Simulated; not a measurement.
# The self-interstitial O_i (8-fold void) in CaO (Fm-3m) at charge −2, part 2 of 2

One charge state (−2) of a self-interstitial in CaO (Fm-3m), run in a cell of 54 host atoms with 1 O put in.

Plane-wave PAW DFT, r2SCAN; relaxation and single points of a defect supercell at fixed charge in a uniform background.

So far: Set-up; Relaxation, r2SCAN.

### 3. Single point on the relaxed structure

Level of this step: plane-wave PAW DFT, r2SCAN; single point of a charged defect supercell on the structure relaxed with r2SCAN; PAW set soft_1.

The relaxed structure is kept and the sampling changed to a 2×2×2 shifted mesh. This run also reports how far each state near the gap is spread.

The sampling is now a 2×2×2 shifted mesh.

The input, qm2.point/input.yaml:

```yaml
crystal:
  checkpoint: "../qm2.relax.run"
  host: checkpoint
total_charge: -2
basis:
  ecutwfc: 500
  xc_grid: 2
hamiltonian:
  xc: r2scan
  pseudopotentials: { kind: paw, paw: { folder: soft_1 } }
kpoints:
  mp_grid: { grid: [2, 2, 2], shift: [0.5, 0.5, 0.5] }
scf:
  occupations: { method: fermi_dirac, width: 0.01 }
  max_iter: 60
output:
  forces: true
  eigenvalues: true
  charged_corrections:
    epsilon: 3.85
    static_epsilon: 16.67
    defect_position: [0.083333, 0.75, 0.75]
  eigenstates: { localisation: true }
  populations: true
checkpoint:
  read: "../qm2.relax.run"
  write: "../qm2.point.run"
  compress: false
  write_wavefunctions: false
  write_every: 100000
```

Run with:

```sh
$ dft run input.yaml --threads 4 --pin off --max-ram 15073MiB --backend cpu --events-out ev --progress --plain --runs-dir out
```

Numbers of over 12 decimals in the logs are rounded to 6 here.

The program printed:

```text
[...]
crystal.checkpoint: the structure is that of <dir>, a `relax` run, at its step 6: its result, under r2scan at a charge of -2 e; 55 atoms read, 0 with a starting moment; crystal.structure_sha256 for this input is
[...]
Crystal: 55 atoms, lattice volume = 744.345 Å³
Basis set: ecut = 500 eV, 18883 PW (Γ), exchange–correlation on 150×150×150 points (8 copies of the dense FFT grid, shifted against one another)
Bands: 275, of which v1, the nominal top of the filled ones, is band 220 counted from 1 (219 counted from 0)
Symmetry: 1 space group operations
[...]
k-points: 4 of 8 (time reversal used)
[...]
SCF iter   6: F=-65185.515763 eV  HF=-65185.515763 eV  |F-HF|=1.32e-8  |Δ(HF+E_count)|=   3.29e-8  Δρ=2.08e-6  dr2=2.50e-8  dr2_τ=3.89e-9  ethr=2.27e-11  ⟨swp⟩=16.5  Hψ=5326  notcnv=0
SCF 1 converged in 6 iterations: F = -65185.515763 eV  dr2 = 2.50e-8
[...]
SCF converged after 6 iterations
Free energy (F): -65185.515763 eV
[...]
Internal energy: -65185.515763 eV  (E = F + TS)
E sigma→0 (E₀):  -65185.515763 eV
Fermi energy:    10.422403 eV
[...]
--- Forces (eV/Å), atoms counted from 1 ---
  atom   1  Ca     0.00650183     0.00344326     0.00374588
  atom   2  O     -0.00883188     0.00200230     0.00208573
  [... 2 atoms left out ...]
  atom   5  Ca    -0.01271134     0.00759313    -0.01347870
  [... 6 atoms left out ...]
  atom  12  O      0.00359492     0.00064355     0.00390109
  atom  13  Ca    -0.01299933    -0.01238411     0.00516784
  [... 2 atoms left out ...]
  atom  16  O      0.00850626     0.00756170    -0.00297210
  atom  17  Ca     0.01160293     0.01154444     0.00966544
  atom  18  O     -0.01561619    -0.01761087    -0.01602580
  [... 14 atoms left out ...]
  atom  33  Ca    -0.00231295    -0.00226947    -0.00181490
  [... 1 atom left out ...]
  atom  35  Ca     0.00585874    -0.01194731    -0.01392582
  [... 18 atoms left out ...]
  atom  54  O     -0.00197687     0.00653156     0.00754979
  atom  55  O      0.01673838     0.00973016     0.01865177
  max |Σ_I F_I| component: 5.27e-2 eV/Å
--- Charged-cell corrections in eV (Makov–Payne, q = -2.000 e, ε = 3.850 of the electrons, 16.670 with the ions) ---
[...]
E_corr1          = +2.383980  (monopole, q²α_M/2εL)
  F Makov-Payne    = n/a  (the rows are of the electrons' constant alone; dft place-levels tells what screens the charge)
[...]
--- Band table (eV) ---
[...]
[... further k-points left out ...]
--- Löwdin populations: 55 sites ---
  site symbol       q [e]
     0     Ca      8.3340
     1      O      7.3733
  [... 2 atoms left out ...]
     4     Ca      8.3296
  [... 6 atoms left out ...]
    11      O      7.3553
    12     Ca      8.3295
  [... 2 atoms left out ...]
    15      O      7.3553
    16     Ca      8.3293
    17      O      7.3556
  [... 14 atoms left out ...]
    32     Ca      8.3340
  [... 1 atom left out ...]
    34     Ca      8.3296
  [... 18 atoms left out ...]
    53      O      7.3553
    54      O      7.3623
  spilling = 0.019383 (of n_electrons = 440.000000)
```

The job ended after 99 s (4 threads of Arm Neoverse V1, shared host; peak memory 4.7 GiB; 6.3 min of CPU time).

Under r2SCAN at a 2×2×2 shifted mesh the largest force component on this structure is 0.02 eV/Å.

States next to the filling edge at the first k-point, on the run's own zero (eigenstates.tsv). The participation number counts the atoms that a state is spread over, of 55; bands count from 0.

```csv
spin,band,energy (eV),occupation,participation,largest share on,share
both,214,7.417,2.00,10.5,O54,0.15
both,215,7.435,2.00,21.5,O18,0.11
both,216,7.435,2.00,21.5,O18,0.11
both,217,8.770,2.00,3.1,O55,0.50
both,218,8.804,2.00,3.4,O55,0.49
both,219,8.806,2.00,3.4,O55,0.49
both,220,12.240,0.00,46.0,Ca53,0.03
both,221,12.240,0.00,46.0,Ca11,0.03
both,222,12.297,0.00,41.8,Ca19,0.05
both,223,12.689,0.00,44.6,Ca27,0.04
both,224,12.689,0.00,44.6,Ca39,0.03
```

Under r2SCAN at the first k-point of a 2×2×2 shifted mesh, the highest filled state is spread over 3 of 55 atoms, and the lowest empty one, 3.43 eV above it, is spread over 46 of 55 atoms.

Löwdin populations of the atoms near the centre, and their excess over far atoms of the same element, which can also hold differences between inequivalent host sites (the log counts sites from 0):

```csv
atom,distance from the centre (Å),electrons,excess
O55,0.01,7.362,-0.013
Ca17,2.06,8.329,-0.010
Ca35,2.06,8.330,-0.010
Ca5,2.07,8.330,-0.010
Ca13,2.07,8.330,-0.010
O16,2.48,7.355,-0.020
O12,2.48,7.355,-0.020
O54,2.48,7.355,-0.020
```

From the caveats of place-levels on the r2SCAN run of this state at a 2×2×2 shifted mesh, each cut to its opening words:

- charge −2: it parts from the run at its places by a charge that spreads by about 1.7 Å along one vector (1.4 Å or more is wide), by its potential at epsilon 3.85, taken [...]
- charge −2: its displacements don't fall off away from the defect: farther atoms stand 0.022 Å off the host's places

### 4. Summary of results

```json
{"charge": "−2", "total moment": "none, the run has no spin polarisation", "energy gained in the first finished relaxation of this state as set up": "4.99 eV, from the start as set up", "largest displacement from the places given at the start": "0.41 Å", "neighbours of O55": "Ca 2.06, Ca 2.06, Ca 2.06, Ca 2.06, O 2.48, O 2.48, O 2.48, O 2.48 Å", "highest filled state at the first k-point": "spread over 3 of 55 atoms", "lowest empty state at the first k-point": "3.43 eV above it, spread over 46 of 55 atoms"}
```

**Reading.** At charge −2 the cell relaxes by 4.99 eV from its start (a figure that depends in part on that start) in its first finished relaxation; after the last one (r2SCAN) atoms stand up to 0.41 Å from the places given at the start; at the first k-point the highest filled state is spread over 3 of 55 atoms and the lowest empty one lies 3.43 eV above it. place-levels (r2SCAN) holds charge −2 at 0 μB (lowest) and 2 μB (2.51 eV over the lowest), and puts (−1/−2) at 2.32 eV (no change of the lowest state) above the valence top, with a gap of 4.20 eV. The energy fell by 4.992 eV from the randomly displaced start; against the sites as typed, O54 ends farthest off, by 0.41 Å, once the mean shift is taken out. Against a neutral run at the same places, place-levels reads the difference in charge as wide (1.69 Å where it is widest against the cell, wide from 1.44 Å); the carrier so read can be that of either run. What this leaves open: r2SCAN makes the gap too small and tends to spread out bound carriers.

[Logs are printed without paths, hosts, clocks, repeated set-up lines and the standing remarks that a program may print on its own settings, such as how far it seeks lower states.]

[Hosts, paths, dates, database ids (printed as entryN), source tags and the programs' standing remarks are cut or masked in the printed files.]

[A defect's name tells the site on which it was built; relaxed atoms can leave that site.]

[For some hosts the program warned that the k-mesh of the response run may be too coarse for force constants and the static dielectric constant; such warnings are not shown here.]
